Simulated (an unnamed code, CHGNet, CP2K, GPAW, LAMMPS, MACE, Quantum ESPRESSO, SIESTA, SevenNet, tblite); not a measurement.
**Quantum ESPRESSO on free surface of ionic liquid triethylsulfonium Cl- with Li salt at 450 K (71 atoms): settings compared**

How far do other settings of Quantum ESPRESSO move the forces in free surface of ionic liquid triethylsulfonium Cl- with Li salt at 450 K (71 atoms)? One run of the same program serves as the yardstick.

Method: the method is named at each step, in Quantum ESPRESSO 7.5.

## 1. Set-up

The cell holds 71 atoms: 18 C, 3 S, 45 H, 4 Cl and 1 Li. Its edges and angles: a = 8.913 Å, b = 8.913 Å, c = 21.571 Å, α = 90.0°, β = 90.0°, γ = 90.0°. 3 triethylsulfonium, 4 Cl-, 1 Li+ placed at random, at 1.11 g/cm³, as a film with 12 Å of vacuum; overlaps pushed apart, then 10 ps at 490 K with Joung-Cheatham ions (J. Phys. Chem. B 112, 9020 (2008)); MMFF94 bonds, angles, torsions, charges and radii (Halgren, J. Comput. Chem. 17, 490 (1996)) in harmonic and 12-6 forms; charges of ions scaled by 0.8. Snapshot after 30 ps at 450 K and fixed volume. Vacuum lies along c.

The yardstick, on the same geometry:

| Property | Result |
| --- | --- |
| method | Kohn-Sham DFT, PBE, SSSP efficiency 1.3.0 pseudopotentials, plane waves (Quantum ESPRESSO 7.5); sssp-pbe-1.3.0-efficiency, cutoffs 45/360 Ry, Γ point |
| r.m.s. force component | 1.027 eV/Å |
| longest force | 4.29 eV/Å |
| gap (highest filled to lowest empty level) | 0.8247 eV |
| time | 3.8 min on 2 MPI ranks of Arm Neoverse V2, shared host |
| CPU time | 7.7 min |

## 2. PBE, sssp-1.3.0-efficiency, 35/280 Ry

Method: Kohn-Sham DFT, PBE, SSSP efficiency 1.3.0 pseudopotentials, plane waves.

Input file pw.in:

```
&control
  calculation = 'scf'
  pseudo_dir = './pseudo'
  outdir = './tmp'
  disk_io = 'none'
  tprnfor = .true.
/
&system
  ibrav = 0
  nat = 71
  ntyp = 5
  ecutwfc = 35
  ecutrho = 280
  nosym = .true.
  occupations = 'smearing'
  smearing = 'fd'
  degauss = 0.003675
/
&electrons
  conv_thr = 3.5e-07
  electron_maxstep = 100
  mixing_beta = 0.4
  mixing_mode = 'local-TF'
  diagonalization = 'david'
/
ATOMIC_SPECIES
C 12.011 C.upf
S 32.060 S.upf
H 1.008 H.upf
Cl 35.450 Cl.upf
Li 6.940 Li.upf
CELL_PARAMETERS angstrom
8.91343 0.00000 0.00000
0.00000 8.91343 0.00000
0.00000 0.00000 21.57117
ATOMIC_POSITIONS crystal
C 0.98103 0.76310 0.08700
C 0.06045 0.83475 0.14274
S 0.18694 0.69586 0.17676
C 0.33975 0.68320 0.12226
C 0.42634 0.81942 0.10026
C 0.28047 0.81880 0.22884
C 0.25358 0.78075 0.29425
H 0.04207 0.73083 0.04488
H 0.90461 0.83829 0.06565
H 0.91014 0.68042 0.10572
H 0.13393 0.92740 0.12664
H 0.98398 0.89064 0.17129
H 0.41316 0.60035 0.13796
H 0.29272 0.63677 0.07945
H 0.42780 0.83524 0.05084
H 0.38668 0.93125 0.12018
H 0.54567 0.79386 0.11099
H 0.24940 0.93466 0.22090
H 0.39271 0.81134 0.22327
H 0.30101 0.86659 0.32392
H 0.13489 0.75770 0.30344
H 0.31180 0.68784 0.30680
C 0.11002 0.29076 0.21974
C 0.96237 0.28967 0.24949
S 0.95222 0.19841 0.32382
C 0.76718 0.25132 0.34454
C 0.66434 0.14365 0.30646
C 0.05383 0.34898 0.36089
C 0.04737 0.30706 0.42829
H 0.15684 0.17087 0.21665
H 0.19961 0.33613 0.25056
H 0.11454 0.33829 0.17190
H 0.87370 0.23943 0.21942
H 0.94973 0.40764 0.25386
H 0.75344 0.22467 0.39266
H 0.73858 0.36880 0.33930
H 0.64570 0.19724 0.26244
H 0.70256 0.03621 0.29822
H 0.55292 0.14063 0.32379
H 0.00472 0.45436 0.34597
H 0.17111 0.34359 0.35006
H 0.93632 0.26821 0.44066
H 0.13432 0.22645 0.43586
H 0.08905 0.38234 0.46362
C 0.75859 0.64335 0.91881
C 0.82842 0.49444 0.93352
S 0.98379 0.46782 0.87302
C 0.04415 0.27921 0.89838
C 0.94856 0.16351 0.85840
C 0.12076 0.55977 0.91803
C 0.26544 0.56612 0.88634
H 0.70286 0.68596 0.96169
H 0.66331 0.62323 0.88514
H 0.84060 0.71842 0.89448
H 0.88547 0.51322 0.97600
H 0.73984 0.40107 0.93650
[... 11 atom lines left out ...]
Cl 0.76605 0.73307 0.40266
Cl 0.67238 0.45473 0.12870
Cl 0.28517 0.26609 0.04217
Li 0.56341 0.24400 0.07364
K_POINTS gamma
```

Launch:

```sh
$ OMP_NUM_THREADS=1 mpirun -np 2 pw.x -in pw.in > output.txt
```

Log:

```text
Program PWSCF
     gamma-point specific algorithms are used
     Parallelization info
     sticks:   dense  smooth     PW     G-vecs:    dense   smooth      PW
     Min        3158    1573    395               457490   161737   20234
     Max        3159    1576    398               457507   161756   20235
     Sum        6317    3149    793               914997   323493   40469
     bravais-lattice index     =            0
     lattice parameter (alat)  =      16.8439  a.u.
     unit-cell volume          =   11565.3830 (a.u.)^3
     number of atoms/cell      =           71
     number of atomic types    =            5
     number of electrons       =       166.00
     number of Kohn-Sham states=          100
     kinetic-energy cutoff     =      35.0000  Ry
     charge density cutoff     =     280.0000  Ry
     scf convergence threshold =      3.5E-07
     mixing beta               =       0.4000
     number of iterations used =            8  local-TF  mixing
     Exchange-correlation=  SLA  PW   PBX  PBC
                           (   1   4   3   4   0   0   0)
     crystal axes: (cart. coord. in units of alat)
               a(1) = (   1.000000   0.000000   0.000000 )
               a(2) = (   0.000000   1.000000   0.000000 )
               a(3) = (   0.000000   0.000000   2.420075 )
     reciprocal axes: (cart. coord. in units 2 pi/alat)
               b(1) = (  1.000000  0.000000  0.000000 )
               b(2) = (  0.000000  1.000000  0.000000 )
               b(3) = (  0.000000  0.000000  0.413210 )
     PseudoPot. # 1 for C :
     Pseudo is Projector augmented-wave + core cor, Zval =  4.0
     PseudoPot. # 2 for S :
     Pseudo is Ultrasoft + core correction, Zval =  6.0
     PseudoPot. # 3 for H :
     Pseudo is Ultrasoft, Zval =  1.0
     PseudoPot. # 4 for Cl:
     Pseudo is Ultrasoft + core correction, Zval =  7.0
     PseudoPot. # 5 for Li:
     Pseudo is Ultrasoft, Zval =  3.0
     atomic species   valence    mass     pseudopotential
     C                 4.00    12.01100     C ( 1.00)
     S                 6.00    32.06000     S ( 1.00)
     H                 1.00     1.00800     H ( 1.00)
     Cl                7.00    35.45000     Cl( 1.00)
     Li                3.00     6.94000     Li( 1.00)
     No symmetry found
   Cartesian axes
     number of k points=     1  Fermi-Dirac smearing, width (Ry)=  0.0037
                       cart. coord. in units 2pi/alat
        k(    1) = (   0.0000000   0.0000000   0.0000000), wk =   2.0000000
     Dense  grid:   457499 G-vectors     FFT dimensions: (  90,  90, 225)
     Smooth grid:   161747 G-vectors     FFT dimensions: (  64,  64, 160)
     Check: negative core charge=   -0.000002
     Initial potential from superposition of free atoms
     starting charge     165.5479, renormalised to     166.0000
     negative rho (up, down):  6.191E-02 0.000E+00
     Starting wfcs are  150 randomized atomic wfcs
     Self-consistent Calculation
     iteration #  1     ecut=    35.00 Ry     beta= 0.40
     negative rho (up, down):  6.600E-02 0.000E+00
     total energy              =    -606.32239475 Ry
     estimated scf accuracy    <       8.45516340 Ry
     iteration #  2     ecut=    35.00 Ry     beta= 0.40
     negative rho (up, down):  6.983E-02 0.000E+00
     total energy              =    -604.49544528 Ry
     estimated scf accuracy    <       4.12705389 Ry
     iteration #  3     ecut=    35.00 Ry     beta= 0.40
     negative rho (up, down):  6.141E-02 0.000E+00
     total energy              =    -605.14982293 Ry
     estimated scf accuracy    <       0.44992033 Ry
     iteration #  4     ecut=    35.00 Ry     beta= 0.40
     negative rho (up, down):  5.689E-02 0.000E+00
     total energy              =    -605.11530465 Ry
     estimated scf accuracy    <       0.24239823 Ry
     iteration #  5     ecut=    35.00 Ry     beta= 0.40
     negative rho (up, down):  5.935E-02 0.000E+00
     total energy              =    -605.11918236 Ry
     estimated scf accuracy    <       0.09932925 Ry
     iteration #  6     ecut=    35.00 Ry     beta= 0.40
[...]
total energy              =    -605.10414196 Ry
     estimated scf accuracy    <       0.07213716 Ry
[...]
total energy              =    -605.09358698 Ry
[...]
iteration # 22     ecut=    35.00 Ry     beta= 0.40
[...]
total energy              =    -605.09358691 Ry
     estimated scf accuracy    <       0.00000082 Ry
     iteration # 23     ecut=    35.00 Ry     beta= 0.40
     negative rho (up, down):  5.931E-02 0.000E+00
     total energy              =    -605.09358667 Ry
     estimated scf accuracy    <       0.00000065 Ry
     iteration # 24     ecut=    35.00 Ry     beta= 0.40
     negative rho (up, down):  5.924E-02 0.000E+00
     End of self-consistent calculation
          k = 0.0000 0.0000 0.0000 ( 20235 PWs)   bands (ev):
   -46.3616 -20.9598 -20.9570 -20.5972 -18.2182 -17.9512 -17.9061 -17.8374
   -17.7912 -17.3266 -16.3229 -16.0384 -15.9230 -14.6500 -14.4149 -14.3214
   -14.2916 -14.2549 -14.0505 -13.8480 -13.8384 -13.7502 -13.5210 -13.0958
   -13.0041 -12.6160 -10.9872 -10.7545 -10.6860 -10.6728 -10.4452 -10.4192
   -10.2600 -10.2122  -9.9591  -9.8468  -9.8314  -9.5020  -9.4097  -9.1712
    -8.8321  -8.7365  -8.5613  -8.4209  -8.3381  -8.2858  -8.0917  -8.0156
[...]
-3.1327  -3.0471  -2.9612  -2.7988  -2.7327  -2.6726  -2.5695  -2.3823
    -1.4709  -1.4024  -1.3827  -0.5598  -0.2475   0.2160   0.3237   0.5778
     0.7530   0.7933   1.2263   1.4482   1.7834   1.8498   1.9286   2.1916
     2.2145   2.3364   2.4623   2.5483
     the Fermi energy is    -0.9560 ev
!    total energy              =    -605.09358649 Ry
     estimated scf accuracy    <       0.00000034 Ry
     smearing contrib. (-TS)   =      -0.00005004 Ry
     internal energy E=F+TS    =    -605.09353644 Ry
     The total energy is F=E-TS. E is the sum of the following terms:
     one-electron contribution =   -1740.43400279 Ry
     hartree contribution      =     899.46380522 Ry
     xc contribution           =    -182.29241595 Ry
     ewald contribution        =     529.13427848 Ry
     one-center paw contrib.   =    -110.96520140 Ry
     convergence has been achieved in  24 iterations
     negative rho (up, down):  5.924E-02 0.000E+00
     Forces acting on atoms (cartesian axes, Ry/au):
     atom    1 type  1   force =     0.01861759    0.02629867    0.00580963
     atom    2 type  1   force =     0.07335013   -0.00881936   -0.13687417
     atom    3 type  2   force =     0.00317906    0.03099439   -0.00801767
     atom    4 type  1   force =    -0.06099578    0.03473845   -0.09931021
     atom    5 type  1   force =     0.02009384    0.04920612    0.05859394
     atom    6 type  1   force =    -0.08504042    0.02899912    0.04322440
[...]
atom   69 type  4   force =    -0.00477859   -0.01193849   -0.00405057
     atom   70 type  4   force =     0.00576020    0.00868545    0.00345369
     atom   71 type  5   force =    -0.00719207    0.00263149   -0.01192373
     Total force =     0.586526     Total SCF correction =     0.000813
     Message from routine punch:
     Nothing written, as per user request (disk_io='none')
```

The job ended after 2.4 min (2 MPI ranks of Arm Neoverse V2, shared host; peak memory 1.8 GiB; 4.8 min of CPU time).

Banners, paths, timers and routine set-up lines are dropped from the logs unmarked, and long logs keep their key lines alone; longer cuts are marked.

Against the reference:

```yaml
r_m_s_force_component: 1.033 eV/Å
r_m_s_difference_of_force_components: 15.34 meV/Å
longest_difference_of_force_vectors: 57.82 meV/Å
force_difference_over_r_m_s_force: 1.494 %
slope_of_forces_against_the_reference_s: 1.006
correlation_of_force_components: 0.9999
spacing_of_highest_filled_and_lowest_empty_level: 0.8229 eV
gap_difference: -0.0018 eV
energy_less_the_same_level_run_s: 13.18 meV/atom
r_m_s_force_difference_from_the_same_level_run: 15.34 meV/Å
```

This is a coarse setting, run to see what it loses.

Length of the force difference by element (eV/Å):

```tsv
element	atoms	mean	most
C	18	0.024	0.049
Cl	4	7.0e-4	9.0e-4
H	45	0.025	0.058
Li	1	8.0e-4	8.0e-4
S	3	0.0089	0.0095
```

Levels nearest the highest filled one (eV from it): -1.97, -1.75, -1.66, -1.58, -1.42, -1.35, -1.29, -1.19, -1.00, -0.09, -0.02, 0.00, 0.82, 1.14, 1.60, 1.71, 1.96, 2.14, 2.18, 2.61, 2.83, 3.17, 3.23, 3.31.

Local excerpt of 14 atoms (numbers count through the whole input) about Li71, the only Li atom; x, y, z are measured from there.

```tsv
atom	x	y	z	distance (Å)	bonds	Fx	Fy	Fz (eV/Å)
Li71	0.00	0.00	0.00	0.00	3	-0.18	0.07	-0.31
Cl67	0.87	-1.83	-1.25	2.38	1	0.16	0.27	0.08
Cl69	0.97	1.88	1.19	2.43	1	-0.12	-0.31	-0.10
Cl70	-2.48	0.20	-0.68	2.58	1	0.15	0.22	0.09
H16	-1.58	-2.79	1.00	3.36	1	0.68	-1.03	-0.39
H56	1.57	1.40	-2.96	3.63	1	1.46	0.66	-0.24
H13	-1.34	3.18	1.39	3.72	1	1.17	-1.69	1.17
H15	-1.21	-3.64	-0.49	3.87	1	-0.39	0.01	-0.73
C5	-1.22	-3.78	0.57	4.02	4	0.52	1.27	1.51
H17	-0.16	-4.01	0.81	4.10	1	-0.33	0.64	0.21
H37	0.73	-0.42	4.07	4.16	1	0.11	0.26	-1.01
H33	2.77	-0.04	3.14	4.19	1	0.34	0.42	0.27
H14	-2.41	3.50	0.13	4.25	1	-0.50	-0.62	0.19
H55	2.87	2.40	-2.11	4.29	1	0.92	-0.77	1.10
```

Forces lie 1.5 % from the reference's, at 0.63 times its CPU time.

## 3. PBE, sssp-1.3.0-efficiency, 45/360 Ry, cg

Method: Kohn-Sham DFT, PBE, SSSP efficiency 1.3.0 pseudopotentials, plane waves.

Changes to pw.in since step 2:

```diff
@@ -11,4 +11,4 @@
   ntyp = 5
-  ecutwfc = 35
-  ecutrho = 280
+  ecutwfc = 45
+  ecutrho = 360
   nosym = .true.
@@ -23,3 +23,3 @@
   mixing_mode = 'local-TF'
-  diagonalization = 'david'
+  diagonalization = 'cg'
 /
```

Launch:

```sh
$ OMP_NUM_THREADS=1 mpirun -np 4 pw.x -in pw.in > output.txt
```

Log:

```text
[banner, memory and clock lines left out]
Program PWSCF
     gamma-point specific algorithms are used
     bravais-lattice index     =            0
     lattice parameter (alat)  =      16.8439  a.u.
     unit-cell volume          =   11565.3830 (a.u.)^3
     number of atoms/cell      =           71
     number of atomic types    =            5
     number of electrons       =       166.00
     number of Kohn-Sham states=          100
     kinetic-energy cutoff     =      45.0000  Ry
[... lines left out ...]
     total energy              =    -605.00941239 Ry
[... lines left out ...]
     c_bands:  1 eigenvalues not converged
[... lines left out ...]
     c_bands:  2 eigenvalues not converged
[... lines left out ...]
     c_bands:  1 eigenvalues not converged
[... lines left out ...]
     c_bands:  1 eigenvalues not converged
[... lines left out ...]
     c_bands:  1 eigenvalues not converged
[... lines left out ...]
     total energy              =    -605.16234666 Ry
[... lines left out ...]
     total energy              =    -605.16234645 Ry
     estimated scf accuracy    <       0.00000048 Ry
     iteration # 30     ecut=    45.00 Ry     beta= 0.40
     CG style diagonalization
     negative rho (up, down):  5.911E-02 0.000E+00
     End of self-consistent calculation
          k = 0.0000 0.0000 0.0000 ( 29438 PWs)   bands (ev):
   -46.3622 -20.9579 -20.9578 -20.5972 -18.2140 -17.9499 -17.9038 -17.8360
   -17.7875 -17.3240 -16.3205 -16.0384 -15.9216 -14.6513 -14.4152 -14.3204
   -14.2921 -14.2555 -14.0503 -13.8485 -13.8393 -13.7489 -13.5201 -13.0978
[...]
-1.4740  -1.4058  -1.3861  -0.5613  -0.2488   0.2119   0.3201   0.5737
     0.7307   0.7883   1.2126   1.4187   1.7725   1.8379   1.9185   2.1699
     2.1851   2.3266   2.4435   2.5348
     the Fermi energy is    -0.9584 ev
!    total energy              =    -605.16234635 Ry
     estimated scf accuracy    <       0.00000022 Ry
     smearing contrib. (-TS)   =      -0.00004923 Ry
     internal energy E=F+TS    =    -605.16229711 Ry
     The total energy is F=E-TS. E is the sum of the following terms:
     one-electron contribution =   -1740.54646823 Ry
     hartree contribution      =     899.52329666 Ry
     xc contribution           =    -182.31345568 Ry
     ewald contribution        =     529.13427848 Ry
     one-center paw contrib.   =    -110.95994835 Ry
     convergence has been achieved in  30 iterations
     negative rho (up, down):  5.911E-02 0.000E+00
     Forces acting on atoms (cartesian axes, Ry/au):
     atom    1 type  1   force =     0.01771765    0.02634345    0.00580615
     atom    2 type  1   force =     0.07232678   -0.00805806   -0.13689616
     atom    3 type  2   force =     0.00338016    0.03128966   -0.00809928
[...]
atom   70 type  4   force =     0.00577531    0.00866150    0.00343531
     atom   71 type  5   force =    -0.00715278    0.00262727   -0.01192136
     Total force =     0.582743     Total SCF correction =     0.000600
     Message from routine punch:
     Nothing written, as per user request (disk_io='none')
```

The job ended after 4 min (4 MPI ranks; peak memory 2.7 GiB).

Compared with the plane-wave run:

- r.m.s. force component: 1.027 eV/Å
- r.m.s. difference of force components: 0.141 meV/Å
- longest difference of force vectors: 0.589 meV/Å
- force difference over r.m.s. force: 0.0137 %
- slope of forces against the reference's: 1
- correlation of force components: 1
- gap (highest filled to lowest empty level): 0.8248 eV
- gap difference: 0.0001 eV
- energy less the same-level run's: 0 meV/atom
- r.m.s. force difference from the same-level run: 0.141 meV/Å

Against the first run (1.5 %), the force difference from the reference is 0.014 %, at 3.3 times the CPU time (on 4 against 2 cores).

## 4. Side by side

Differences are against the plane-wave reference, forces as r.m.s. over components; share is that over the reference's r.m.s. force, slope the least-squares factor from reference forces to these. Total energies of different programs have different zeros and aren't compared.

```tsv
run	Δ force, r.m.s. (meV/Å)	share (%)	slope	Δ gap (eV)	cores	CPU time	memory (GiB)
reference	-	-	-	-	2	7.7 min	2.6
QE PBE, sssp-1.3.0-efficiency, 35/280 Ry (coarse)	15.3	1.49	1.006	-0.0018	2	4.8 min	1.8
QE PBE, sssp-1.3.0-efficiency, 45/360 Ry, cg	0.141	0.0137	1.000	1.0e-4	4	16 min	2.7
```

Rows marked coarse were listed beforehand as settings not expected to be converged; some can still land near the reference.

CPU time is summed over cores on a shared host, where runs went side by side, so it is rough. Symmetry, cutoffs, thresholds, outputs and thread counts weren't matched or tuned between programs; memory under MPI is the largest rank's times the ranks.

Within one program, basis, potentials and functional, energies share a zero. Each run against its twin at the usual cutoff or grid and solver:

```tsv
run	twin	Δ energy (meV/atom)	Δ force, r.m.s. (meV/Å)	CPU time over the twin's
QE PBE, sssp-1.3.0-efficiency, 35/280 Ry	sssp-1.3.0-efficiency, 45/360 Ry	13.2	15.3	0.63
QE PBE, sssp-1.3.0-efficiency, 45/360 Ry, cg	sssp-1.3.0-efficiency, 45/360 Ry	0	0.141	2.1 (this twin ran on 2 cores)
```

## 5. Results

```
nearest in forces : QE PBE, sssp-1.3.0-efficiency, 45/360 Ry, cg, 0.014 %
its CPU time      : 16 min
```

With the reference's own potentials and cutoffs, another solver or threshold moves forces by 0.014 % (QE PBE, sssp-1.3.0-efficiency, 45/360 Ry, cg). Runs with settings chosen to be coarse differ by 1.5 % (QE PBE, sssp-1.3.0-efficiency, 35/280 Ry). None of the electronic-structure runs in the table takes under half the reference's CPU time of 7.7 min; they take 0.63 to 2.1 times as much. PBE gaps agree with the reference's 0.825 eV within 0.002 eV. The network of contacts between molecules at the start is that of the classical potential that made the cell, and needn't be the one that DFT or experiment would give. The reference's PBE has no dispersion term, which matters for the binding between molecules or layers. The electronic-structure runs sample only Γ, in a cell whose shortest periodic width is 9 Å.

[Also dropped from logs without a mark: logging warnings of Python, and SIESTA's first energy breakdown and zero terms.]

[Logs are printed without paths, hosts, clocks, repeated set-up lines and the standing remarks that a program may print on its own settings, such as how far it seeks lower states.]

[Hosts, paths, dates, database ids (printed as entryN), source tags and the programs' standing remarks are cut or masked in the printed files.]

[The MMFF94 radii named for the starting cell were scaled by 0.96; in molecules described by MMFF94, hydrogen bound to N, O or S took a small fixed 12-6 site in their place.]
